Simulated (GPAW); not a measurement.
**Energy-loss spectra of Mg3CuN (model structure) at finite momentum**

What would EELS show for Mg3CuN (model structure) at finite q? The cell was made here by substitution or stacking, whether or not such a phase is known. It was built so: All Ag replaced by Cu and Mn replaced by Mg in the Pm-3m structure of Mn3AgN. The cell given below was relaxed beforehand with the unnamed code.

Calculated with GPAW 26.7.0; DFT, LDA, plane-wave PAW (GPAW data sets), scalar-relativistic, RPA, finite momentum transfer.

### Step 1. The starting structure

It takes space group Pm-3m (No. 221, cubic). The conventional cell has a = 4.147 Å, b = 4.147 Å, c = 4.147 Å, α = 90.00°, β = 90.00°, γ = 90.00°. Cu has 12 Mg at 2.93 Å nearest. Mg has 2 N at 2.07 Å nearest. N has 6 Mg at 2.07 Å nearest. All Ag replaced by Cu and Mn replaced by Mg in the Pm-3m structure of Mn3AgN. Farther neighbours and most contacts between anions are not listed.

As a file:

```cif
data_structure
_symmetry_space_group_name_H-M 'Pm-3m'
_symmetry_Int_Tables_number 221
_cell_length_a 4.1469
_cell_length_b 4.1469
_cell_length_c 4.1469
_cell_angle_alpha 90.000
_cell_angle_beta 90.000
_cell_angle_gamma 90.000
_cell_volume 71.31
loop_
_atom_site_label
_atom_site_type_symbol
_atom_site_symmetry_multiplicity
_atom_site_Wyckoff_symbol
_atom_site_fract_x
_atom_site_fract_y
_atom_site_fract_z
_atom_site_occupancy
Cu1 Cu 1 a 0.00000 0.00000 0.00000 1
Mg1 Mg 3 c 0.50000 0.50000 0.00000 1
N1 N 1 b 0.50000 0.50000 0.50000 1
```

### Step 2. Ground state

The self-consistent density comes first; it also tells whether there is a gap, which decides the occupations and the need for a Drude term.

This step: DFT, LDA, plane-wave PAW (GPAW data sets), scalar-relativistic, ground state (GPAW 26.7.0).

gs.py

```python
from ase import Atoms
from ase.dft.bandgap import bandgap
from gpaw import GPAW, PW, FermiDirac

atoms = Atoms(['Cu', 'Mg', 'Mg', 'Mg', 'N'],
              cell=[[4.14686169, 0.00000000, 0.00000000],
                    [0.00000000, 4.14686169, 0.00000000],
                    [0.00000000, 0.00000000, 4.14686169]],
              scaled_positions=[[0.00000000, 1.00000000, 0.00000000],
                                [0.50000000, 0.50000000, 0.00000000],
                                [0.50000000, 0.00000000, 0.50000000],
                                [1.00000000, 0.50000000, 0.50000000],
                                [0.50000000, 0.50000000, 0.50000000]],
              pbc=[True, True, True])
atoms.calc = GPAW(mode=PW(400), xc='LDA', kpts={'size': (6, 6, 6), 'gamma': True},
                  occupations=FermiDirac(0.05), maxiter=150, txt='gs.txt')
print('energy (eV)', atoms.get_potential_energy())
print('Fermi level (eV)', atoms.calc.get_fermi_level())
print('valence electrons', atoms.calc.get_number_of_electrons())
print('gap (eV)', bandgap(atoms.calc, output=None)[0])
print('direct gap (eV)', bandgap(atoms.calc, direct=True, output=None)[0])
atoms.calc.write('gs.gpw')
```

On the command line:

```
OMP_NUM_THREADS=1 python gs.py
```

Numbers of over 12 decimals in the logs are rounded to 6 here.

Output:

```text
__  _  _
 | _ |_)|_||  |
 |__||  | ||/\| - 26.7.0

Versions:
  Python: 3.12.14
  ASE:    3.29.0
  Numpy:  2.5.5
  Scipy:  1.18.1
  Libxc:  7.0.0

Input parameters:
  mode=PW(ecut=400.0),
  kpts=MonkhorstPack(size=(6, 6, 6), gamma=True),
  maxiter=150,
  occupations=Occupations(name='fermi-dirac', width=0.05, fixmagmom=False),
  xc=XC(name='LDA')

Diagonalizing LCAO Hamiltonian
Converting LCAO to pw mode
    .---------.
[...]
|          0 |       -69.186 |     2.000 |
|        ... |               |           |
|         14 |         1.647 |     2.000 |
|         15 |         1.647 |     2.000 |
[...]
|         29 |        13.314 |     0.000 |
|        ... |               |           |
|         31 |        14.537 |     0.000 |

No gap
No difference between direct/indirect transitions

--- standard output ---
energy (eV) -18.914719
Fermi level (eV) 5.427767
valence electrons 46.0
gap (eV) 0.0
direct gap (eV) 0.0
[key lines of the parts left out:]
Converged in 13 steps
Free energy:     -18.919239
dipole moment: (-15.119907, -15.119907, -15.119907)  # |e|*Ang
```

Run time: 16 s. Hardware: 1 thread of Arm Neoverse V2, shared host; peak memory 0.16 GiB.

Numbers from this step:

| Item | Value |
| --- | --- |
| energy | -18.91 eV |
| Fermi energy | 5.428 eV |
| electrons | 46 |

There are states at the Fermi level within the smearing, so the occupations stay smeared.

### Step 3. Bands for the response

At the fixed density, many empty bands are solved on the mesh of the response, since the spectrum sums over them.

This step: DFT, LDA, plane-wave PAW (GPAW data sets), scalar-relativistic, bands at fixed density (GPAW 26.7.0).

nscf.py

```python
from ase.dft.bandgap import bandgap
from gpaw import GPAW, FermiDirac

calc = GPAW('gs.gpw').fixed_density(kpts={'size': (8, 8, 8), 'gamma': True}, nbands=58, convergence={'bands': 52},
                                    occupations=FermiDirac(0.05), txt='nscf.txt')
print('gap (eV)', bandgap(calc, output=None)[0])
print('direct gap (eV)', bandgap(calc, direct=True, output=None)[0])
calc.write('full.gpw', mode='all')
```

On the command line:

```
OMP_NUM_THREADS=1 python nscf.py
```

Output:

```text
Diagonalizing LCAO Hamiltonian
Converting LCAO to pw mode
convergence criteria:
- Maximum integral of absolute [eigenst]ate change: 4e-08 eV^2 / valence electron
maximum number of iterations: 150

SCF iterations
|iter     |      energy | eigst |  dens |
|iter:   1||             | +2.92 |       |
|iter:   2||             | +1.81 |       |
|iter:   3||             | +0.72 |       |
[...]
|iter:  11||             | -6.63 |       |
|iter:  12||             | -7.32 |       |
|iter:  13||             | -7.82c|       |
SCF steps: 13
  __  _  _
 | _ |_)|_||  |
 |__||  | ||/\| - 26.7.0

Versions:
  Python: 3.12.14
  ASE:    3.29.0
  Numpy:  2.5.5
  Scipy:  1.18.1
  Libxc:  7.0.0

Input parameters:
  mode=PW(ecut=400.0),
  convergence={'bands': 52},
  gpts=array([20, 20, 20]),
  kpts=MonkhorstPack(size=(8, 8, 8), gamma=True),
  maxiter=150,
  nbands=58,
  occupations=Occupations(name='fermi-dirac', width=0.05, fixmagmom=False),
  parallel={},
  xc=XC(name='LDA')

--- standard output ---
gap (eV) 0.0
direct gap (eV) 0.0
```

It took 40 s on 1 thread; peak memory 0.21 GiB.

### Step 4. Loss at finite momentum

At finite momentum transfer the loss function −Im 1/ε shows plasmons and single-particle transitions.

This step: DFT, LDA, plane-wave PAW (GPAW data sets), scalar-relativistic, RPA, finite momentum transfer (GPAW 26.7.0).

eels.py

```python
import numpy as np
from gpaw.response.df import DielectricFunction

df = DielectricFunction('full.gpw', frequencies={'type': 'nonlinear', 'domega0': 0.03, 'omega2': 8},
                        ecut=30,
                        eta=0.1,
                        nbands=52,
                        txt='df.txt')
for i, q_c in enumerate([[0.0000000000, 0.0000000000, 0.1250000000], [0.0000000000, 0.0000000000, 0.2500000000], [0.0000000000, 0.0000000000, 0.5000000000]]):
    df.get_eels_spectrum(xc='RPA', q_c=np.array(q_c), filename=f'eels_{i}.csv')
```

On the command line:

```
OMP_NUM_THREADS=1 python eels.py
```

Output:

```text
Using integrator: PointIntegrator
NonLinearFrequencyDescriptor(from 0.000 to 102.839 eV, 543 points)
Nonperiodic BCs:  [False False False]
Using integrator: PointIntegrator
NonLinearFrequencyDescriptor(from 0.000 to 102.839 eV, 543 points)
Nonperiodic BCs:  [False False False]
Using integrator: PointIntegrator

Calculating chi0 body with:
    Ground state adapter containing:
    Number of spins: 1
    Number of kpoints: 512
    Number of irreducible kpoints: 35
    Number of completely occupied states: 22
    Number of partially occupied states: 25

    Linear response parametrization:
    q_c: [0.0, 0.0, 0.125]
    Number of frequency points: 543
    Planewave cutoff: 30.0
    Number of bands: 52
    Number of planewaves: 27
    Broadening (eta): 0.1

Integrating chi0 body.

Symmetries of q_c:
    Direct symmetries (Uq -> q): 8
    Indirect symmetries (TUq -> q): 0
In total 8 allowed symmetries.

120 groups of equivalent kpoints. 76.5625% reduction.

Integral kind: spectral function
```

The job ended after 21 s (1 thread; peak memory 0.28 GiB).

This step gave:

```
centre of weight of the strongest loss peak in the window : 14.77 eV
```

The loss function −Im 1/ε(q,E) has structure finer than the step of the table below, so its rows give means over 1 eV, whole bins alone (the curve runs from 0 to 24.8 eV). Peaks (eV: height): q = 0.19 Å⁻¹ 14.2: 2.07, 19.2: 1.16; q = 0.38 Å⁻¹ 14.4: 2.14, 18.4: 1.12; q = 0.76 Å⁻¹ 15.0: 1.67, 16.2: 1.66, 19.6: 1.30.

The momentum lies along (0.00, 0.00, 1.00); shown as far as the bands summed reach, 25 eV; sum at mesh points, not converged in k. The loss function −Im 1/ε(q,E) by energy loss; means over each step:

```csv
energy loss (eV),q = 0.19 Å⁻¹,q = 0.38 Å⁻¹,q = 0.76 Å⁻¹
1,0.0268,0.0351,0.0334
2,0.0692,0.0617,0.0491
3,0.120,0.108,0.0725
4,0.174,0.143,0.0841
5,0.189,0.171,0.132
6,0.209,0.183,0.155
7,0.452,0.393,0.270
8,0.520,0.512,0.370
9,0.508,0.471,0.436
10,0.738,0.719,0.512
11,0.856,0.792,0.630
12,0.924,0.889,0.755
13,1.20,1.05,0.839
14,1.76,1.66,1.20
15,1.74,1.85,1.58
16,1.60,1.54,1.44
17,1.02,1.03,0.940
18,0.907,0.951,1.11
19,1.06,1.07,1.22
20,0.934,0.903,1.08
21,0.897,0.928,0.893
22,0.692,0.727,0.699
23,0.595,0.606,0.672
24,0.495,0.525,0.633
```

### Step 5. Loss with ALDA

The adiabatic LDA kernel adds short-range exchange and correlation to the response; in crystals it binds no excitons.

This step: DFT, LDA, plane-wave PAW (GPAW data sets), scalar-relativistic, linear-response TDDFT with the ALDA kernel, finite momentum transfer (GPAW 26.7.0).

eels.py

```python
import numpy as np
from gpaw.response.df import DielectricFunction

df = DielectricFunction('full.gpw', frequencies={'type': 'nonlinear', 'domega0': 0.03, 'omega2': 8},
                        ecut=30,
                        eta=0.1,
                        nbands=52,
                        txt='df.txt')
for i, q_c in enumerate([[0.0000000000, 0.0000000000, 0.2500000000], [0.0000000000, 0.0000000000, 0.5000000000]]):
    df.get_eels_spectrum(xc='ALDA', q_c=np.array(q_c), filename=f'eels_{i}.csv')
```

On the command line:

```
OMP_NUM_THREADS=1 python eels.py
```

Output:

```text
Using integrator: PointIntegrator
NonLinearFrequencyDescriptor(from 0.000 to 102.839 eV, 543 points)
Nonperiodic BCs:  [False False False]
Using integrator: PointIntegrator
NonLinearFrequencyDescriptor(from 0.000 to 102.839 eV, 543 points)
Nonperiodic BCs:  [False False False]
Using integrator: PointIntegrator

Calculating chi0 body with:
    Ground state adapter containing:
    Number of spins: 1
    Number of kpoints: 512
    Number of irreducible kpoints: 35
    Number of completely occupied states: 22
    Number of partially occupied states: 25

    Linear response parametrization:
    q_c: [0.0, 0.0, 0.25]
    Number of frequency points: 543
    Planewave cutoff: 30.0
    Number of bands: 52
    Number of planewaves: 24
    Broadening (eta): 0.1

Integrating chi0 body.

Symmetries of q_c:
    Direct symmetries (Uq -> q): 8
    Indirect symmetries (TUq -> q): 0
In total 8 allowed symmetries.

120 groups of equivalent kpoints. 76.5625% reduction.

Integral kind: spectral function
```

Wall time 17 s (1 thread); peak memory 0.42 GiB.

Read-outs, printed or worked out from the files:

| Item | Value |
| --- | --- |
| centre of weight of the strongest loss peak in the window | 14.94 eV |

The loss function −Im 1/ε(q,E) has structure finer than the step of the table below, so its rows give means over 1 eV, whole bins alone (the curve runs from 0 to 24.8 eV). Peaks (eV: height): q = 0.38 Å⁻¹ 14.4: 2.13, 18.4: 1.20, 20.8: 1.17; q = 0.76 Å⁻¹ 14.9: 1.69, 16.1: 1.62, 19.6: 1.35.

The momentum lies along (0.00, 0.00, 1.00); shown as far as the bands summed reach, 25 eV; sum at mesh points, not converged in k. The loss function −Im 1/ε(q,E) by energy loss; means over each step:

```csv
energy loss (eV),q = 0.38 Å⁻¹,q = 0.76 Å⁻¹
1,0.0372,0.0386
2,0.0634,0.0548
3,0.112,0.0809
4,0.143,0.0931
5,0.173,0.147
6,0.189,0.172
7,0.408,0.303
8,0.515,0.411
9,0.472,0.476
10,0.726,0.562
11,0.794,0.688
12,0.895,0.811
13,1.06,0.905
14,1.67,1.30
15,1.82,1.60
16,1.52,1.41
17,1.07,0.944
18,1.01,1.15
19,1.12,1.26
20,0.970,1.11
21,1.01,0.920
22,0.776,0.730
23,0.666,0.724
24,0.595,0.656
```

### Step 6. Results

| Quantity | Value |
| --- | --- |
| centre of weight of the strongest loss peak in the window (loss at finite momentum, q = 0.19 per Å) | 14.8 eV |
| centre of weight of the strongest loss peak in the window (loss with ALDA, q = 0.38 per Å) | 14.9 eV |

At q = 0.19 Å⁻¹ the loss function has distinct maxima near 12.5 eV, 14.3 eV, 15.2 eV and 19.2 eV. Heights and fine structure depend on the k-mesh and the broadening typed. The window ends at 25 eV, and stronger loss can lie above it. 

[Machine, clock and banner lines and Python warnings are left out of the logs.]

[Logs are printed without paths, hosts, clocks, repeated set-up lines and the standing remarks that a program may print on its own settings, such as how far it seeks lower states.]

[Hosts, paths, dates, database ids (printed as entryN), source tags and the programs' standing remarks are cut or masked in the printed files.]
